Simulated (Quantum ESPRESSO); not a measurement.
**The (001) face of ScSi2 (slab Sc3Si4): surface electronic structure**

How far below the vacuum do the levels of the (001) face of ScSi2 (slab Sc3Si4) lie, and where along the normal do they sit?

Program: Quantum ESPRESSO 7.5. Level of theory: DFT, PBE, plane waves, ultrasoft GBRV pseudopotentials, scalar-relativistic. Results are calculated unless marked as measured.

Most raw output is cut from this account.

## (1) The starting structure

It takes space group P6/mmm (No. 191, hexagonal). Conventional cell: a = 3.660 Å, b = 3.660 Å, c = 3.870 Å, α = 90.00°, β = 90.00°, γ = 120.00°. Nearest to Sc lie 12 Si at 2.87 Å. Si has 3 Si at 2.11 Å and 6 Sc at 2.87 Å nearest. Farther neighbours are not listed.

As a file:

```cif
data_structure
_symmetry_space_group_name_H-M 'P6/mmm'
_symmetry_Int_Tables_number 191
_cell_length_a 3.6600
_cell_length_b 3.6600
_cell_length_c 3.8700
_cell_angle_alpha 90.000
_cell_angle_beta 90.000
_cell_angle_gamma 120.000
_cell_volume 44.90
loop_
_atom_site_label
_atom_site_type_symbol
_atom_site_symmetry_multiplicity
_atom_site_Wyckoff_symbol
_atom_site_fract_x
_atom_site_fract_y
_atom_site_fract_z
_atom_site_occupancy
Sc1 Sc 1 a 0.00000 0.00000 0.00000 1
Si1 Si 2 d 0.66667 0.33333 0.50000 1
```

## (2) The crystal that the slab is cut from

The crystal itself, as given and without relaxation, is the reference for what the surface changes.

Contents of scf.in:

```
&control
  calculation = 'scf'
  prefix = 'pes'
  outdir = './tmp'
  pseudo_dir = './pp'
  tprnfor = .true.
  tstress = .true.
/
&system
  ibrav = 0
  nat = 3
  ntyp = 2
  ecutwfc = 40.0
  ecutrho = 200.0
  occupations = 'smearing'
  nbnd = 14
  smearing = 'fd'
  degauss = 0.00367
/
&electrons
  conv_thr = 3e-09
  mixing_beta = 0.5
  electron_maxstep = 120
/
ATOMIC_SPECIES
Sc 44.9559 sc_pbe_v1.uspp.F.UPF
Si 28.0850 si_pbe_v1.uspp.F.UPF
CELL_PARAMETERS angstrom
 3.660000000 0.000000000 0.000000000
 -1.830000000 3.169652978 0.000000000
 0.000000000 0.000000000 3.870000000
ATOMIC_POSITIONS crystal
Sc 0.000000000 0.000000000 0.000000000
Si 0.666666667 0.333333333 0.500000000
Si 0.333333333 0.666666667 0.500000000
K_POINTS automatic
6 6 6 0 0 0
```

The run is started by

```bash
> OMP_NUM_THREADS=1 mpirun -n 8 pw.x -nk 8 -in scf.in > scf.out
```

Elapsed: 2.4 s, on 8 MPI ranks of Arm Neoverse V2, shared host; 18 s of CPU time.

This step gave:

```
free energy  : -1544.7707 eV
Fermi energy : 12.72 eV
pressure     : 24.88 GPa
```

At this lattice the functional leaves a pressure of 24.9 GPa, which widens the bands against the functional's own equilibrium.

The run ends at a pressure of 24.88 GPa.

## (3) Relaxation

System of this step: Sc3Si4. The cell holds 7 atoms: 3 Sc and 4 Si. Cell: a = 3.660 Å, b = 3.660 Å, c = 21.740 Å, α = 90.0°, β = 90.0°, γ = 120.0°. It derives from ScSi2. How the cell was made: not stoichiometric; both faces alike. Regions: L1, 1 atom (1 Sc); L2, 2 atoms (2 Si); L3, 1 atom (1 Sc); rest, 3 atoms (2 Si and 1 Sc). Vacuum lies along c.

The cut or typed positions aren't at rest, and spectra shift with geometry, so the relaxation comes first. 1 atoms are held to stand for the bulk.

Contents of relax.in:

```
&control
  calculation = 'relax'
  prefix = 'pes'
  outdir = './tmp'
  pseudo_dir = './pp'
  tprnfor = .true.
  nstep = 45
  forc_conv_thr = 0.00117
/
&system
  ibrav = 0
  nat = 7
  ntyp = 2
  ecutwfc = 40.0
  ecutrho = 200.0
  occupations = 'smearing'
  nbnd = 33
  smearing = 'fd'
  degauss = 0.00367
/
&electrons
  conv_thr = 7e-09
  mixing_beta = 0.3
  electron_maxstep = 120
  mixing_mode = 'local-TF'
/
&ions
/
ATOMIC_SPECIES
Sc 44.9559 sc_pbe_v1.uspp.F.UPF
Si 28.0850 si_pbe_v1.uspp.F.UPF
CELL_PARAMETERS angstrom
 3.660000000 0.000000000 0.000000000
 -1.830000000 3.169652978 0.000000000
 0.000000000 0.000000000 21.740000000
ATOMIC_POSITIONS crystal
Sc 0.000000000 0.000000000 0.678012879
Si 0.333333333 0.666666667 0.589006440
Si 0.666666667 0.333333333 0.589006440
Sc 0.000000000 0.000000000 0.500000000 0 0 0
Si 0.333333333 0.666666667 0.410993560
Si 0.666666667 0.333333333 0.410993560
Sc 0.000000000 0.000000000 0.321987121
K_POINTS automatic
12 12 1 0 0 0
```

The run is started by

```bash
> OMP_NUM_THREADS=1 mpirun -n 8 pw.x -nk 8 -in relax.in > relax.out
```

It took 5.5 min on 8 MPI ranks.

Relaxation path:

```
step  energy less that of the first step (eV)  largest force (eV/Å)
   1                                   0.0000                0.7415
   2                                  -0.0303                0.6335
   3                                  -0.0565                0.5105
   4                                  -0.0826                0.3201
   5                                  -0.0949                0.1016
   6                                  -0.0958                0.0918
   7                                  -0.0968                0.0839
   8                                  -0.0981                0.0763
   9                                  -0.0998                0.0666
  10                                  -0.1020                0.0531
  11                                  -0.1043                0.0327
  12                                  -0.1057                0.0018
  13                                  -0.1057                0.0002
```

The atoms that moved most (Å):

```
atom     dx     dy      dz  length
 Sc7  0.000  0.000   0.140   0.140
 Sc1  0.000  0.000  -0.140   0.140
```

This step gave:

```yaml
free_energy: -4371.7019 eV
fermi_energy: 3.437 eV
```

The relaxation ends 15 meV an atom lower, with a reported largest force of 2.1e-4 eV/Å.

## (4) Self-consistent run

The self-consistent run comes first.

Contents of scf.in:

```
&control
  calculation = 'scf'
  prefix = 'pes'
  outdir = './tmp'
  pseudo_dir = './pp'
  tprnfor = .true.
/
&system
  ibrav = 0
  nat = 7
  ntyp = 2
  ecutwfc = 40.0
  ecutrho = 200.0
  occupations = 'smearing'
  nbnd = 33
  smearing = 'fd'
  degauss = 0.00367
/
&electrons
  conv_thr = 7e-09
  mixing_beta = 0.3
  electron_maxstep = 120
  mixing_mode = 'local-TF'
/
ATOMIC_SPECIES
Sc 44.9559 sc_pbe_v1.uspp.F.UPF
Si 28.0850 si_pbe_v1.uspp.F.UPF
CELL_PARAMETERS angstrom
 3.660000190 0.000000000 0.000000000
 -1.830000090 3.169651660 0.000000000
 0.000000000 0.000000000 21.740002160
ATOMIC_POSITIONS crystal
Sc 0.000000000 0.000000000 0.671576370
Si 0.333333330 0.666666670 0.588807560
Si 0.666666670 0.333333330 0.588807560
Sc 0.000000000 0.000000000 0.500000000
Si 0.333333330 0.666666670 0.411192440
Si 0.666666670 0.333333330 0.411192440
Sc 0.000000000 0.000000000 0.328423630
K_POINTS automatic
12 12 1 0 0 0
```

The run is started by

```bash
> OMP_NUM_THREADS=1 mpirun -n 8 pw.x -nk 8 -in scf.in > scf.out
```

Run time: 37 s. Hardware: 8 MPI ranks.

## (5) Planar potential and vacuum level

pp.x writes the bare plus Hartree potential and average.x takes its planar mean, whose flat part in the vacuum is the vacuum level.

Contents of pp.in:

```
&inputpp
  prefix = 'pes'
  outdir = './tmp'
  filplot = 'v.dat'
  plot_num = 11
/
```

Contents of average.in:

```
1
v.dat
1.0
400
3
3.779
```

The run is started by

```bash
> OMP_NUM_THREADS=1 pp.x -in pp.in > pp.out
> OMP_NUM_THREADS=1 average.x < average.in > average.out
```

Wall time 2 s (1 MPI rank).

Numbers from this step:

- work function, upper face: 3.828 eV
- work function, lower face: 3.828 eV

From the Fermi level. The planar mean, electrostatic potential by z:

```
z (Å)  planar mean, electrostatic potential (eV)
  0.0                                       3.83
  0.5                                       3.83
  1.0                                       3.83
  1.5                                       3.83
  2.0                                       3.83
  2.5                                       3.83
  3.0                                       3.82
  3.5                                       3.80
  4.0                                       3.76
  4.5                                       3.63
  5.0                                       3.30
  5.5                                       2.47
  6.0                                      0.576
  6.5                                      -4.12
  7.0                                      -9.63
  7.5                                      -7.93
  8.0                                      -4.81
  8.5                                      -12.9
  9.0                                      -18.8
  9.5                                      -9.78
 10.0                                      -3.54
 10.5                                      -7.58
 11.0                                      -9.61
 11.5                                      -4.89
 12.0                                      -5.07
 12.5                                      -15.8
 13.0                                      -17.6
 13.5                                      -7.20
 14.0                                      -5.71
 14.5                                      -9.87
 15.0                                      -7.16
 15.5                                      -1.16
 16.0                                       1.75
 16.5                                       2.99
 17.0                                       3.51
 17.5                                       3.71
 18.0                                       3.79
 18.5                                       3.81
 19.0                                       3.82
 19.5                                       3.83
 20.0                                       3.83
 20.5                                       3.83
 21.0                                       3.83
 21.5                                       3.83
```

## (6) Bands by layer

The bands are solved at chosen points on the fixed potential, and their plane-wave coefficients give each state's share by layer.

bands.in, as its differences from scf.in of step 4:

```diff
@@ -1,3 +1,3 @@
 &control
-  calculation = 'scf'
+  calculation = 'bands'
   prefix = 'pes'
@@ -5,3 +5,3 @@
   pseudo_dir = './pp'
-  tprnfor = .true.
+  verbosity = 'high'
 /
@@ -23,2 +23,3 @@
   mixing_mode = 'local-TF'
+  diago_full_acc = .true.
 /
@@ -39,3 +40,12 @@
 Sc 0.000000000 0.000000000 0.328423630
-K_POINTS automatic
-12 12 1 0 0 0
+K_POINTS crystal
+48
+ 0.33333333 0.33333333 0.00000000 1
+ 0.31666667 0.31666667 0.00000000 1
+ 0.30000000 0.30000000 0.00000000 1
+ 0.28333333 0.28333333 0.00000000 1
+ 0.26666667 0.26666667 0.00000000 1
+ 0.25000000 0.25000000 0.00000000 1
+ ! [... 40 more points ...]
+ 0.36666667 0.26666667 0.00000000 1
+ 0.35000000 0.30000000 0.00000000 1
```

The run is started by

```bash
> OMP_NUM_THREADS=1 mpirun -n 8 pw.x -nk 8 -in bands.in > bands.out
```

The job ended after 41 s (8 MPI ranks; 5.5 min of CPU time).

A(k,E), total over k along the path and E. Zero: Fermi level.

Ten even steps from '_' (0.0 eV⁻¹) to '@' (8.1 eV⁻¹), each cell a mean:
```
##==::____::==**::::==++##**++----**@@##++++====--::::--++##
..::::::..__..==%%**::______..==**++++==--::::--::::--::..__
::::--======::....--************==##==......::====--::::::::
%%##++--====++--::::--==--==++----____..::--::....::++****%%
__..::------========--==**==--==::____::::______..::__....__
______..::..--**@@%%@@**==**##++======::::::::::..____..____
________..==::::______::--::..::++==..______________..______
______....__--::..________________..==--__________..________
____::..__..____..::::::::::::::::::::--==--..__::::::______
::::__....______________..____________..------==::____..::::
--::::________________..==::______________....________..::--
--::::..____________::##++**--..____________::==++==++==--==
..::__..::________==++::__::==----______..::::......::::::..
____..____::..__==::--______::..::====--..__::::::..________
______....__..++..--__________--..::--====++--::____________
________....==..----::......::--==______::::::--==__________
__________==::__::____......____::__..::__________--________
________--....==__________________==..____________..::______
____::--..__..::::..__________..::::..______________::::____
::::::______::______::::::::::..____::________________::::::
::::______::________________________....________________..::
________..::__________________________::____________________
```
Columns: k along the path (Å⁻¹) from 0 to 2.71; rows upwards: E (eV) from -7.7 to 1.61.

A(k,E), top over k along the path and E. Zero: Fermi level.

Values in eV⁻¹, 12 rows by 16 columns, each cell a mean:
```
1.24 0.78 0.38 1.04 1.73 1.20 1.29 1.18 1.35 2.15 1.84 1.19 1.12 0.86 1.03 1.30
1.79 1.20 1.35 0.92 0.61 1.64 1.41 1.66 1.65 1.20 0.57 0.90 1.23 1.26 1.60 1.89
0.55 1.29 1.29 1.79 2.23 1.81 1.81 1.67 1.28 0.78 0.97 0.65 0.32 0.47 0.40 0.49
0.03 0.05 0.59 0.88 0.48 0.75 0.95 0.94 1.06 1.10 0.21 0.11 0.16 0.15 0.27 0.03
0.07 0.39 0.29 0.25 0.41 0.42 0.44 0.43 0.43 0.51 1.04 0.71 0.38 0.73 0.34 0.05
0.68 0.33 0.12 0.02 0.03 0.08 0.72 0.27 0.05 0.04 0.15 0.56 0.64 0.16 0.25 0.72
0.59 0.40 0.21 0.03 0.13 1.19 1.28 1.46 0.68 0.07 0.05 0.36 0.68 0.68 0.77 0.61
0.04 0.29 0.28 0.47 0.95 0.69 0.05 0.32 0.63 1.18 1.15 0.56 0.39 0.29 0.11 0.03
0.01 0.02 0.30 0.85 0.90 0.51 0.45 0.43 0.90 0.27 0.44 0.81 0.92 0.53 0.02 0.01
0.02 0.14 0.75 0.49 0.56 0.04 0.04 0.04 0.18 0.71 0.13 0.02 0.02 0.42 0.37 0.02
0.52 0.77 0.17 0.55 0.15 0.29 0.29 0.31 0.27 0.47 0.12 0.01 0.01 0.01 0.57 0.56
0.42 0.05 0.42 0.22 0.01 0.01 0.02 0.02 0.01 0.04 0.48 0.01 0.00 0.01 0.02 0.39
```
Columns: k along the path (Å⁻¹) from 0 to 2.71; rows upwards: E (eV) from -7.7 to 1.61.

A(k,E), middle over k along the path and E. Zero: Fermi level.

Ten even steps from '_' (0.00 eV⁻¹) to '@' (1.48 eV⁻¹), each cell a mean:
```
**::______--++--::....::--::::::::--==--====--::......::==**
..::::______..++**--..________::====**%%++====++==----::..__
____..::....____..==++@@@@@@**++--##--..____________________
::::::..::::....__..==--..--**==--__________________......::
____..::....::..::++--......::++::______..________..__....__
______..::..::==@@++**==::====::::::..____........____..____
________..==--==______::--::..::====..______________..______
______......**==..________________..==::__________..________
____::....--____..------::------------==::..____......______
::::__----____________......__________::++--::::..____..::::
----++..__________________________________==::________..----
##==--..______________::--::..______________==%%%%##%%##**##
::==....::________..::..__........______..::::..::::======::
____--..__....__..__..______..____....::..__==----::..______
______--..____::__..__________..__..::..::==..______________
________::::..__::::..______....::____..--........__________
__________--::__..______________..__..--__________..________
________..__..==__________________==--______________________
______..______..==::__________::==::________________________
____________..____..--==--==--::____..______________________
__________..________________________________________________
__________..________________________________________________
```
Columns: k along the path (Å⁻¹) from 0 to 2.71; rows upwards: E (eV) from -7.7 to 1.61.

Peaks of A(k,E) at the labelled points: for each region the eleven nearest the zero at most, each over 6 % of that point's highest, and the highest may be left out; weight and spread sum the levels within three half widths or 0.3 eV, so near peaks share levels. Peaks of the spectral function, the first 40 of 78 rows:

```
point  weight on  E (eV)  A (1/eV)  weight near the peak  rms spread of levels (eV)
    K      total    -6.7      6.44                     1                          0
    K      total   -3.38     12.77                     2                          0
    K      total   -2.64     12.75                     2                          0
    K      total    0.14      13.3                     4                      0.118
    K      total    0.38     13.14                     4                      0.118
    K      total     1.3      7.13                     2                      0.092
    K      total    1.48     7.732                     3                      0.132
    K      total    1.62     7.834                     4                      0.166
    K        top    -6.7     2.641                 0.411                          0
    K        top   -3.38     3.158                 0.494                          0
    K        top   -2.64     3.829                 0.601                          0
    K        top    0.14     6.041                 1.863                      0.118
    K        top    0.38     6.254                 1.863                      0.118
    K        top     1.3     2.467                  0.64                      0.092
    K        top    1.48     2.429                 1.124                      0.137
    K        top    1.62     3.506                 1.319                      0.156
    K     middle   -7.18     0.419                 0.065                          0
    K     middle   -3.38     4.296                 0.675                          0
    K     middle   -2.64     2.506                 0.392                          0
    K     middle    0.14     1.013                 0.208                      0.103
    K     middle    0.38     0.387                 0.208                      0.103
    K     middle     1.3      1.44                 0.427                      0.092
    K     middle    1.48     1.604                 0.433                      0.095
    Γ      total   -6.72     6.349                     1                          0
    Γ      total    -5.2     6.353                     1                          0
    Γ      total   -3.34     12.97                     2                          0
    Γ      total   -2.96     12.94                     2                          0
    Γ      total   -2.18     6.388                     1                          0
    Γ      total   -0.96     12.95                     2                          0
    Γ      total   -0.64     6.974                     1                          0
    Γ      total   -0.22     13.43                     3                      0.073
    Γ      total   -0.08     7.746                     3                      0.073
    Γ      total     0.5     18.64                     3                      0.009
    Γ      total    1.44     16.12                     3                      0.024
    Γ        top   -6.72      1.66                 0.261                          0
    Γ        top    -5.2     2.251                 0.354                          0
    Γ        top   -3.34     4.744                  0.73                          0
    Γ        top   -2.96     5.435                 0.843                          0
    Γ        top   -2.18     2.249                 0.351                          0
    Γ        top   -0.96     4.226                 0.648                          0
```

States with weight above 0.08 nearest the zero at K of the zone, within the window kept, -7.9 to 1.6 eV (levels that the program groups as degenerate share a row):

```
E (eV)  weight, total  weight, top  weight, middle
 -7.18           1.00         0.38            0.07
 -6.70           1.00         0.41            0.03
 -3.38           2.00         0.49            0.68
 -2.64           2.00         0.60            0.39
  0.14           2.00         0.91            0.15
  0.37           2.00         0.96            0.05
  1.30           1.00         0.35            0.20
  1.49           1.00         0.29            0.22
  1.62           1.00         0.48            0.01
```

States with weight above 0.08 nearest the zero at Γ of the zone, within the window kept, -7.9 to 1.6 eV (levels that the program groups as degenerate share a row):

```
E (eV)  weight, total  weight, top  weight, middle
 -2.96           2.00         0.84            0.06
 -2.17           1.00         0.35            0.27
 -0.96           2.00         0.65            0.37
 -0.64           1.00         0.43            0.06
 -0.23           2.00         0.89            0.04
 -0.07           1.00         0.45            0.06
  0.49           1.00         0.45            0.04
  0.51           2.00         0.55            0.79
  1.43           2.00         0.89            0.05
  1.48           1.00         0.27            0.22
```

States with weight above 0.08 nearest the zero at M of the zone, within the window kept, -7.9 to 1.6 eV (levels that the program groups as degenerate share a row):

```
E (eV)  weight, total  weight, top  weight, middle
 -3.97           1.00         0.25            0.31
 -3.42           1.00         0.28            0.21
 -3.32           1.00         0.24            0.39
 -2.44           1.00         0.35            0.15
 -2.26           1.00         0.43            0.03
 -0.66           1.00         0.33            0.10
  0.43           1.00         0.50            0.01
  0.45           1.00         0.50            0.00
  0.98           1.00         0.27            0.33
  1.52           1.00         0.42            0.13
```

(Part 1 of 2 ends here.)

[Logs are printed without paths, hosts, clocks, repeated set-up lines and the standing remarks that a program may print on its own settings, such as how far it seeks lower states.]

[Hosts, paths, dates, database ids (printed as entryN), source tags and the programs' standing remarks are cut or masked in the printed files.]

[Maps of the electrostatic potential energy from the unnamed code leave out the sawtooth potential of an applied field or a dipole correction, so their vacuum need not be flat; work functions include it.]
